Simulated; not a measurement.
# Straining ZnInGaO4 (R3m): density functionals against G0W0, part 3 of 4

Wanted: gap changes of ZnInGaO4 (R3m) under several strains (per length; ions relaxed at each).

A semilocal functional, HSE06 and G0W0, plane waves, PAW. Known limits of the many-body steps: not at the basis limit; d shell near the gap, gap tends to lie low; no spin-orbit coupling.

So far. Step 9 (Hydrostatic +3.0 %: HSE06): The gap stands +1.57 eV against PBE, and the valence top moves to (0.500, 0.500, 0.500). Step 11 (Hydrostatic -4.0 %: PBE): The gap is direct, at Γ. The pressure of 24 GPa says that this functional would expand the cell; it is kept.

### Step 12. Hydrostatic -4.0 %: G0W0

This step: G0W0 on PBE, plane waves, PAW; PAW set soft_1.

input.yaml

```yaml
crystal:
  lattice:
    - [1.6131137932, 0.9313316827, 8.3648692435]
    - [-1.6131137932, 0.9313316827, 8.3648692435]
    - [0.0, -1.8626633654, 8.3648692435]
  atoms:
    - { symbol: Zn, position: [0.2187227742, 0.2187227742, 0.2187227742] }
    - { symbol: In, position: [0.0026772223, 0.0026772223, 0.0026772223] }
    - { symbol: Ga, position: [0.7873743778, 0.7873743778, 0.7873743778] }
    - { symbol: O, position: [0.2945346958, 0.2945346958, 0.2945346958] }
    - { symbol: O, position: [0.7114352141, 0.7114352141, 0.7114352141] }
    - { symbol: O, position: [0.1209321319, 0.1209321319, 0.1209321319] }
    - { symbol: O, position: [0.8643245841, 0.8643245841, 0.8643245841] }
kpoints:
  mp_grid: { grid: [6, 6, 6] }
hamiltonian:
  xc: pbe
  pseudopotentials: { kind: paw, paw: { folder: soft_1 } }
scf:
  occupations: { method: fixed }
gw:
  n_empty_bands: 320
  ecut_chi: 140
  qp_bands: [v2, c2]
  qp_kpoints: band_edges
  screening: { model: contour_deformation }
```

On the command line:

```sh
$ dft run input.yaml --threads 2 --pin off --max-ram 92160MiB --backend cuda --events-out ev --progress --plain --runs-dir out --devices 1 --max-vram 13GiB
```

Numbers of over 12 decimals in the logs are rounded to 6 here.

The log of the run:

```text
GPUs: using 1 of 1 available (devices: 1).
[...]
GPU FFT provider: cuFFT
GPU libraries: cuBLAS 13.8.2, cuFFT 12.4.0, cuSOLVER 12.3.4
Crystal: 7 atoms, lattice volume = 75.401 Å³
Basis set: ecut = 420 eV, 1485 PW (Γ)
Bands: 38, of which v1, the nominal top of the filled ones, is band 31 counted from 1 (30 counted from 0)
Symmetry: 6 space group operations
[...]
k-points: 32 of 216 (time reversal used)
[...]
1    33     15.0265   -12.6782    -4.1030   -17.7264  0.8037    15.9870    15.9717  root
[...]
31    30      9.8588   -35.6006     5.5871   -28.7636  0.7670     8.5753     8.6090  root
    31    31      9.8588   -35.6006     5.5871   -28.7636  0.7670     8.5753     8.6090  root
    31    32     12.8247   -14.1056    -3.1674   -17.9648  0.8120    13.5222    13.5165  root
    31    33     13.0978   -13.2853    -3.2397   -17.2379  0.8116    13.8174    13.8106  root
[key lines of the parts left out:]
SCF converged after 12 iterations
Free energy (F): -14970.537920 eV
Fermi energy:    9.863638 eV
```

The job ended after 3.3 min (1 × NVIDIA H100 80GB HBM3 (shared by 6 runs) with 2 threads of AMD EPYC 7R13 (Zen 3), shared host; peak memory 2.1 GiB; 5.6 min of CPU time).

This step gave:

```yaml
bands_summed: 351
rpa_eps_infinity_on_this_mesh_eigenvalues: 4.099, 4.233, 4.233
plane_waves_in_the_screening_matrix: 287
g0w0_gap_on_the_mesh: 3.413 eV
k_of_the_valence_top: 0, 0, 0
k_of_the_conduction_bottom: 0, 0, 0
starting_gap_on_the_mesh: 1.581 eV
least_direct_g0w0_gap_on_the_computed_points: 3.413 eV
```

The gap on the mesh goes from 1.58 eV to 3.41 eV, a correction of +1.83 eV. Between the two edge states, bare exchange in place of the xc potential would open the gap by 10.88 eV, and correlation takes back 9.05 eV.

### Step 13. Hydrostatic -4.0 %: HSE06

This step: DFT, HSE06, plane waves, PAW; PAW set soft_1.

input.yaml: that of step 12 with these lines changed.

```diff
@@ -14,5 +14,16 @@
 kpoints:
-  mp_grid: { grid: [6, 6, 6] }
+  mp_grid: { grid: [4, 4, 4] }
+  band_path:
+    path:
+      - [0.0, 0.0, 0.0]
+      - [0.5, 0.5, 0.5]
+      - [0.82506916, 0.17493084, 0.5]
+      - [0.5, -0.17493084, 0.17493084]
+      - [0.5, 0.0, 0.0]
+      - [0.33746542, -0.33746542, 0.0]
+      - [0.66253458, 0.0, 0.33746542]
+      - [0.5, 0.0, 0.5]
+    npoints: 1
 hamiltonian:
-  xc: pbe
+  xc: hse06
   pseudopotentials: { kind: paw, paw: { folder: soft_1 } }
@@ -20,7 +31,4 @@
   occupations: { method: fixed }
-gw:
-  n_empty_bands: 320
-  ecut_chi: 140
-  qp_bands: [v2, c2]
-  qp_kpoints: band_edges
-  screening: { model: contour_deformation }
+  n_extra_bands: 6
+output:
+  eigenvalues: true
```

The log of the run:

```text
[...]
GPUs: using 1 of 1 available (devices: 1).
[...]
GPU FFT provider: cuFFT
GPU libraries: cuBLAS 13.8.2, cuFFT 12.4.0, cuSOLVER 12.3.4
Crystal: 7 atoms, lattice volume = 75.401 Å³
Basis set: ecut = 420 eV, 1485 PW (Γ), FFT grids on a1−a3, a2−a3, a3
Bands: 37, of which v1, the nominal top of the filled ones, is band 31 counted from 1 (30 counted from 0)
Symmetry: 6 space group operations
[...]
k-points: 13 of 64 (time reversal used)
[...]
Fermi energy:    8.493768 eV
[...]
--- Band table (eV; the first three rows and the last of 13) ---
  k-point 0: bands = [... 27 lower, 7.6732, 7.8700, 8.4938, 8.4938, 11.8803, 15.1803, 15.8696, 16.3247, ... 2 higher]
  k-point 1: bands = [... 27 lower, 7.5753, 7.5807, 7.8527, 8.0492, 14.5996, 15.9537, 16.8526, 18.3198, ... 2 higher]
  k-point 2: bands = [... 27 lower, 7.1032, 7.1816, 7.9373, 8.1257, 15.9992, 16.9746, 17.4219, 17.9616, ... 2 higher]
  k-point 12: bands = [... 27 lower, 7.6388, 7.6388, 8.4912, 8.4912, 13.2005, 13.5063, 16.1614, 16.6682, ... 2 higher]
[key lines of the parts left out:]
Free energy (F): -14974.677549 eV
```

It took 25 s on 1 × NVIDIA H100 80GB HBM3 (shared by 6 runs) with 2 threads; peak memory 1.5 GiB; 35 s of CPU time.

Numbers from this step:

| Quantity | Value |
| --- | --- |
| gap | 3.387 eV |
| valence top at | Γ |
| conduction bottom at | Γ |
| least direct gap | 3.387 eV |

The gap stands +1.80 eV against PBE.

### Step 14. Uniaxial along z -2.0 %: relaxing the ions

This step: DFT, PBE, plane waves, PAW; PAW set soft_1.

The cell differs from the one that the last finished run ended in (a 8.570 → 8.757 Å, b 8.570 → 8.757 Å, c 8.570 → 8.757 Å, α 21.7 → 22.1°, β 21.7 → 22.1°, γ 21.7 → 22.1°).

input.yaml

```yaml
crystal:
  lattice:
    - [1.6803268679, 0.9701371695, 8.5391373528]
    - [-1.6803268679, 0.9701371695, 8.5391373528]
    - [0.0, -1.940274339, 8.5391373528]
  atoms:
    - { symbol: Zn, position: [0.2188018502, 0.2188018502, 0.2188018502] }
    - { symbol: In, position: [0.0030929335, 0.0030929335, 0.0030929335] }
    - { symbol: Ga, position: [0.7870449713, 0.7870449713, 0.7870449713] }
    - { symbol: O, position: [0.2953097313, 0.2953097313, 0.2953097313] }
    - { symbol: O, position: [0.7112110549, 0.7112110549, 0.7112110549] }
    - { symbol: O, position: [0.1210330789, 0.1210330789, 0.1210330789] }
    - { symbol: O, position: [0.8635073801, 0.8635073801, 0.8635073801] }
kpoints:
  mp_grid: { grid: [8, 8, 8] }
hamiltonian:
  xc: pbe
  pseudopotentials: { kind: paw, paw: { folder: soft_1 } }
scf:
  occupations: { method: fermi_dirac, width: 0.02 }
relax:
  f_tol: 0.01
```

The log of the run:

```text
[...]
GPUs: using 1 of 1 available (devices: 1).
[...]
GPU FFT provider: cuFFT
GPU libraries: cuBLAS 13.8.2, cuFFT 12.4.0, cuSOLVER 12.3.4
Crystal: 7 atoms, lattice volume = 83.520 Å³
Basis set: ecut = 420 eV, 1643 PW (Γ), FFT grids on a1−a3, a2−a3, a3, exchange–correlation on 48×48×120 points (8 copies of the dense FFT grid, shifted against one another)
[...]
F+E_penalty+E_count = -14971.15662463 eV   max|allowed force component| = 7.016e-3 eV/Å
  atoms:
    - { symbol: Zn, position: [0.218192, 0.218192, 0.218192] }
    - { symbol: In, position: [0.00284848, 0.00284848, 0.00284848] }
    - { symbol: Ga, position: [0.787148, 0.787148, 0.787148] }
    - { symbol: O, position: [0.295385, 0.295385, 0.295385] }
    - { symbol: O, position: [0.710986, 0.710986, 0.710986] }
    - { symbol: O, position: [0.121308, 0.121308, 0.121308] }
    - { symbol: O, position: [0.864134, 0.864134, 0.864134] }
[key lines of the parts left out:]
SCF converged after 2 iterations
Free energy (F): -14971.156625 eV
Fermi energy:    8.721735 eV
```

Run time: 13 s. Hardware: 1 × NVIDIA H100 80GB HBM3 (shared by 6 runs) with 2 threads; peak memory 0.99 GiB.

The steps of the relaxation:

| step | energy less that of the first step (eV) | largest force component (eV/Å) |
| --- | --- | --- |
| 1 | 0.0000 | 0.2534 |
| 2 | -0.0030 | 0.1324 |
| 3 | -0.0041 | 0.0415 |
| 4 | -0.0043 | 0.0632 |
| 5 | -0.0044 | 0.0070 |
| 6 | -0.0044 | 0.0070 |

Forces are held to the 6 operations that the run works with; a distortion that breaks them can't arise in this run.

The atoms that moved most (Å):

| atom | dx | dy | dz | length |
| --- | --- | --- | --- | --- |
| O7 | 0.000 | 0.000 | 0.016 | 0.016 |
| Zn1 | 0.000 | 0.000 | -0.016 | 0.016 |
| O6 | 0.000 | 0.000 | 0.007 | 0.007 |
| In2 | 0.000 | 0.000 | -0.006 | 0.006 |
| O5 | 0.000 | 0.000 | -0.006 | 0.006 |

Final coordinates:

```cif
data_structure
_symmetry_space_group_name_H-M 'P 1'
_symmetry_Int_Tables_number 1
_cell_length_a 8.7568
_cell_length_b 8.7568
_cell_length_c 8.7568
_cell_angle_alpha 22.126
_cell_angle_beta 22.126
_cell_angle_gamma 22.126
_cell_volume 83.52
loop_
_atom_site_label
_atom_site_type_symbol
_atom_site_fract_x
_atom_site_fract_y
_atom_site_fract_z
_atom_site_occupancy
Zn1 Zn 0.21819 0.21819 0.21819 1
In2 In 0.00285 0.00285 0.00285 1
Ga3 Ga 0.78715 0.78715 0.78715 1
O4 O 0.29538 0.29538 0.29538 1
O5 O 0.71099 0.71099 0.71099 1
O6 O 0.12131 0.12131 0.12131 1
O7 O 0.86413 0.86413 0.86413 1
```

### Step 15. Uniaxial along z -2.0 %: PBE

input.yaml

```yaml
crystal:
  lattice:
    - [1.6803268679, 0.9701371695, 8.5391373528]
    - [-1.6803268679, 0.9701371695, 8.5391373528]
    - [0.0, -1.940274339, 8.5391373528]
  atoms:
    - { symbol: Zn, position: [0.2181923905, 0.2181923905, 0.2181923905] }
    - { symbol: In, position: [0.0028484767, 0.0028484767, 0.0028484767] }
    - { symbol: Ga, position: [0.7871480685, 0.7871480685, 0.7871480685] }
    - { symbol: O, position: [0.2953846607, 0.2953846607, 0.2953846607] }
    - { symbol: O, position: [0.710986011, 0.710986011, 0.710986011] }
    - { symbol: O, position: [0.1213076704, 0.1213076704, 0.1213076704] }
    - { symbol: O, position: [0.8641337223, 0.8641337223, 0.8641337223] }
kpoints:
  mp_grid: { grid: [8, 8, 8] }
  band_path:
    path:
      - [0.0, 0.0, 0.0]
      - [0.5, 0.5, 0.5]
      - [0.82506916, 0.17493084, 0.5]
      - [0.5, -0.17493084, 0.17493084]
      - [0.5, 0.0, 0.0]
      - [0.33746542, -0.33746542, 0.0]
      - [0.66253458, 0.0, 0.33746542]
      - [0.5, 0.0, 0.5]
    npoints: 1
hamiltonian:
  xc: pbe
  pseudopotentials: { kind: paw, paw: { folder: soft_1 } }
scf:
  occupations: { method: fermi_dirac, width: 0.02 }
  n_extra_bands: 6
output:
  eigenvalues: true
  forces: true
  stress: true
```

The log of the run:

```text
[...]
GPUs: using 1 of 1 available (devices: 1).
[...]
GPU FFT provider: cuFFT
GPU libraries: cuBLAS 13.8.2, cuFFT 12.4.0, cuSOLVER 12.3.4
Crystal: 7 atoms, lattice volume = 83.520 Å³
Basis set: ecut = 420 eV, 1643 PW (Γ), FFT grids on a1−a3, a2−a3, a3, exchange–correlation on 48×48×120 points (8 copies of the dense FFT grid, shifted against one another)
[...]
k-point 0: bands = [... 27 lower, 7.3151, 7.5782, 8.0891, 8.0891, 9.3001, 12.4804, 13.1231, 13.9154, ... 2 higher]
  k-point 1: bands = [... 27 lower, 7.3416, 7.4601, 7.8102, 7.9673, 10.2884, 12.7022, 13.4440, 14.4468, ... 2 higher]
  k-point 2: bands = [... 27 lower, 7.3016, 7.3169, 7.6948, 7.7132, 11.8743, 13.1708, 14.0391, 15.4895, ... 2 higher]
  k-point 64: bands = [... 27 lower, 7.2836, 7.2836, 8.0864, 8.0864, 10.6987, 11.0654, 13.3591, 14.2217, ... 2 higher]
[key lines of the parts left out:]
SCF converged after 10 iterations
Free energy (F): -14971.156625 eV
Fermi energy:    8.721731 eV
P = ⅓ Tr σ = 2.6207 GPa (26.207 kbar)
```

Wall time 11 s (1 × NVIDIA H100 80GB HBM3 (shared by 6 runs) with 2 threads); peak memory 0.96 GiB; 4.8 s of CPU time.

Numbers from this step:

```yaml
pressure: 2.621 GPa
gap: 1.211 eV
valence_top_at: Γ
conduction_bottom_at: Γ
least_direct_gap: 1.211 eV
```

The gap is direct, at Γ.

### Step 16. Uniaxial along z -2.0 %: G0W0

This step: G0W0 on PBE, plane waves, PAW; PAW set soft_1.

input.yaml, the sections that differ from step 15:

```yaml
kpoints:
  mp_grid: { grid: [6, 6, 6] }
scf:
  occupations: { method: fixed }
gw:
  n_empty_bands: 320
  ecut_chi: 140
  qp_bands: [v2, c2]
  qp_kpoints: band_edges
  screening: { model: contour_deformation }
# crystal, hamiltonian: as in step 15
# output: removed
```

The log of the run:

```text
GPUs: using 1 of 1 available (devices: 1).
[...]
GPU FFT provider: cuFFT
GPU libraries: cuBLAS 13.8.2, cuFFT 12.4.0, cuSOLVER 12.3.4
Crystal: 7 atoms, lattice volume = 83.520 Å³
Basis set: ecut = 420 eV, 1643 PW (Γ)
Bands: 38, of which v1, the nominal top of the filled ones, is band 31 counted from 1 (30 counted from 0)
Symmetry: 6 space group operations
[...]
k-points: 32 of 216 (time reversal used)
[...]
1    33     12.8521   -13.0032    -3.9554   -17.8202  0.7823    13.7376    13.7137  root
[...]
31    30      8.0875   -33.7714     5.4626   -27.2586  0.7453     6.9902     7.0373  root
    31    31      8.0875   -33.7714     5.4626   -27.2586  0.7453     6.9902     7.0373  root
    31    32     10.6990   -14.4798    -2.8366   -17.9068  0.7914    11.2974    11.2894  root
    31    33     11.0658   -13.5848    -2.9885   -17.2081  0.7905    11.7108    11.7005  root
[key lines of the parts left out:]
SCF converged after 12 iterations
Free energy (F): -14971.155773 eV
Fermi energy:    8.090245 eV
```

The job ended after 2.6 min (1 × NVIDIA H100 80GB HBM3 (shared by 6 runs) with 2 threads; peak memory 2.3 GiB; 4.3 min of CPU time).

This step gave:

```yaml
bands_summed: 351
rpa_eps_infinity_on_this_mesh_eigenvalues: 4.478, 4.674, 4.674
plane_waves_in_the_screening_matrix: 335
g0w0_gap_on_the_mesh: 2.726 eV
k_of_the_valence_top: 0, 0.1667, -0.5
k_of_the_conduction_bottom: 0, 0, 0
starting_gap_on_the_mesh: 1.210 eV
least_direct_g0w0_gap_on_the_computed_points: 2.747 eV
```

The gap on the mesh goes from 1.21 eV to 2.73 eV, a correction of +1.52 eV, though a band edge has moved to another state.

### Step 17. Uniaxial along z -2.0 %: HSE06

This step: DFT, HSE06, plane waves, PAW; PAW set soft_1.

input.yaml: that of step 16 with these lines changed.

```diff
@@ -14,5 +14,16 @@
 kpoints:
-  mp_grid: { grid: [6, 6, 6] }
+  mp_grid: { grid: [4, 4, 4] }
+  band_path:
+    path:
+      - [0.0, 0.0, 0.0]
+      - [0.5, 0.5, 0.5]
+      - [0.82506916, 0.17493084, 0.5]
+      - [0.5, -0.17493084, 0.17493084]
+      - [0.5, 0.0, 0.0]
+      - [0.33746542, -0.33746542, 0.0]
+      - [0.66253458, 0.0, 0.33746542]
+      - [0.5, 0.0, 0.5]
+    npoints: 1
 hamiltonian:
-  xc: pbe
+  xc: hse06
   pseudopotentials: { kind: paw, paw: { folder: soft_1 } }
@@ -20,7 +31,4 @@
   occupations: { method: fixed }
-gw:
-  n_empty_bands: 320
-  ecut_chi: 140
-  qp_bands: [v2, c2]
-  qp_kpoints: band_edges
-  screening: { model: contour_deformation }
+  n_extra_bands: 6
+output:
+  eigenvalues: true
```

The log of the run:

```text
[...]
GPUs: using 1 of 1 available (devices: 1).
[...]
GPU FFT provider: cuFFT
GPU libraries: cuBLAS 13.8.2, cuFFT 12.4.0, cuSOLVER 12.3.4
Crystal: 7 atoms, lattice volume = 83.520 Å³
Basis set: ecut = 420 eV, 1643 PW (Γ), FFT grids on a1−a3, a2−a3, a3
Bands: 37, of which v1, the nominal top of the filled ones, is band 31 counted from 1 (30 counted from 0)
Symmetry: 6 space group operations
[...]
k-points: 13 of 64 (time reversal used)
[...]
Fermi energy:    6.792518 eV
[...]
--- Band table (eV; the first three rows and the last of 13) ---
  k-point 0: bands = [... 27 lower, 6.1355, 6.3891, 6.7924, 6.7924, 9.7050, 12.9999, 13.7492, 14.4119, ... 2 higher]
  k-point 1: bands = [... 27 lower, 6.0661, 6.1034, 6.4177, 6.4650, 12.3624, 13.7741, 14.6881, 16.1411, ... 2 higher]
  k-point 2: bands = [... 27 lower, 5.6885, 5.8751, 6.4201, 6.6431, 13.9142, 14.7018, 15.3714, 15.8905, ... 2 higher]
  k-point 12: bands = [... 27 lower, 6.0958, 6.0958, 6.7925, 6.7925, 11.0167, 11.4365, 14.0446, 14.7361, ... 2 higher]
[key lines of the parts left out:]
Free energy (F): -14974.947979 eV
```

Wall time 35 s (1 × NVIDIA H100 80GB HBM3 (shared by 6 runs) with 2 threads); peak memory 1.6 GiB; 52 s of CPU time.

Numbers from this step:

```yaml
gap: 2.913 eV
valence_top_at: T
conduction_bottom_at: Γ
least_direct_gap: 2.913 eV
```

The gap stands +1.70 eV against PBE, and the valence top moves to (0.500, 0.500, 0.500).

### Step 18. Biaxial in xy -4.0 %: relaxing the ions

This step: DFT, PBE, plane waves, PAW; PAW set soft_1.

The cell differs from the one that the last finished run ended in (a 8.757 → 8.910 Å, b 8.757 → 8.910 Å, c 8.757 → 8.910 Å, α 22.1 → 20.9°, β 22.1 → 20.9°, γ 22.1 → 20.9°).

input.yaml

```yaml
crystal:
  lattice:
    - [1.6131137932, 0.9313316827, 8.713405462]
    - [-1.6131137932, 0.9313316827, 8.713405462]
    - [0.0, -1.8626633654, 8.713405462]
  atoms:
    - { symbol: Zn, position: [0.2188018502, 0.2188018502, 0.2188018502] }
    - { symbol: In, position: [0.0030929335, 0.0030929335, 0.0030929335] }
    - { symbol: Ga, position: [0.7870449713, 0.7870449713, 0.7870449713] }
    - { symbol: O, position: [0.2953097313, 0.2953097313, 0.2953097313] }
    - { symbol: O, position: [0.7112110549, 0.7112110549, 0.7112110549] }
    - { symbol: O, position: [0.1210330789, 0.1210330789, 0.1210330789] }
    - { symbol: O, position: [0.8635073801, 0.8635073801, 0.8635073801] }
kpoints:
  mp_grid: { grid: [8, 8, 8] }
hamiltonian:
  xc: pbe
  pseudopotentials: { kind: paw, paw: { folder: soft_1 } }
scf:
  occupations: { method: fermi_dirac, width: 0.02 }
relax:
  f_tol: 0.01
output:
  write_density: true
  write_potential: true
  elf: true
  volumetric_format: npy
```

The log of the run:

```text
[...]
GPUs: using 1 of 1 available (devices: 1).
[...]
GPU FFT provider: cuFFT
GPU libraries: cuBLAS 13.8.2, cuFFT 12.4.0, cuSOLVER 12.3.4
Crystal: 7 atoms, lattice volume = 78.543 Å³
Basis set: ecut = 420 eV, 1541 PW (Γ), FFT grids on a1−a2, a2, −a2+a3, exchange–correlation on 48×120×48 points (8 copies of the dense FFT grid, shifted against one another)
[...]
F+E_penalty+E_count = -14970.86586201 eV   max|allowed force component| = 1.577e-3 eV/Å
  atoms:
    - { symbol: Zn, position: [0.219992, 0.219992, 0.219992] }
    - { symbol: In, position: [0.003138, 0.003138, 0.003138] }
    - { symbol: Ga, position: [0.787222, 0.787222, 0.787222] }
    - { symbol: O, position: [0.294347, 0.294347, 0.294347] }
    - { symbol: O, position: [0.711907, 0.711907, 0.711907] }
    - { symbol: O, position: [0.120462, 0.120462, 0.120462] }
    - { symbol: O, position: [0.862934, 0.862934, 0.862934] }
[key lines of the parts left out:]
SCF converged after 4 iterations
Free energy (F): -14970.865862 eV
Fermi energy:    9.886147 eV
```

It took 15 s on 1 × NVIDIA H100 80GB HBM3 (shared by 6 runs) with 2 threads; peak memory 1 GiB; 18 s of CPU time.

The steps of the relaxation:

| step | energy less that of the first step (eV) | largest force component (eV/Å) |
| --- | --- | --- |
| 1 | 0.0000 | 0.6522 |
| 2 | -0.0196 | 0.3709 |
| 3 | -0.0248 | 0.0859 |
| 4 | -0.0254 | 0.1046 |
| 5 | -0.0262 | 0.0550 |
| 6 | -0.0263 | 0.0124 |
| 7 | -0.0263 | 0.0016 |

The run keeps the 6 symmetry operations that it works with, so distortions that break them were not tested.

The atoms that moved most (Å):

| atom | dx | dy | dz | length |
| --- | --- | --- | --- | --- |
| Zn1 | 0.000 | 0.000 | 0.031 | 0.031 |
| O4 | 0.000 | 0.000 | -0.025 | 0.025 |
| O5 | 0.000 | 0.000 | 0.018 | 0.018 |
| O7 | 0.000 | 0.000 | -0.015 | 0.015 |
| O6 | 0.000 | 0.000 | -0.015 | 0.015 |

The relaxed structure:

```cif
data_structure
_symmetry_space_group_name_H-M 'P 1'
_symmetry_Int_Tables_number 1
_cell_length_a 8.9103
_cell_length_b 8.9103
_cell_length_c 8.9103
_cell_angle_alpha 20.861
_cell_angle_beta 20.861
_cell_angle_gamma 20.861
_cell_volume 78.54
loop_
_atom_site_label
_atom_site_type_symbol
_atom_site_fract_x
_atom_site_fract_y
_atom_site_fract_z
_atom_site_occupancy
Zn1 Zn 0.21999 0.21999 0.21999 1
In2 In 0.00314 0.00314 0.00314 1
Ga3 Ga 0.78722 0.78722 0.78722 1
O4 O 0.29435 0.29435 0.29435 1
O5 O 0.71191 0.71191 0.71191 1
O6 O 0.12046 0.12046 0.12046 1
O7 O 0.86293 0.86293 0.86293 1
```

(Part 3 of 4 ends here.)

[Paths, hosts, dates, memory and timing lines, banners, echoed tables and standing remarks are left out of the program output.]

[Logs are printed without paths, hosts, clocks, repeated set-up lines and the standing remarks that a program may print on its own settings, such as how far it seeks lower states.]

[Runs of the session that timed out or met a known fault of the program may be left out.]

[Cells called generated may have been cut or substituted from an entry of the Crystallography Open Database or the Materials Project.]

[Hosts, paths, dates, database ids (printed as entryN), source tags and the programs' standing remarks are cut or masked in the printed files.]
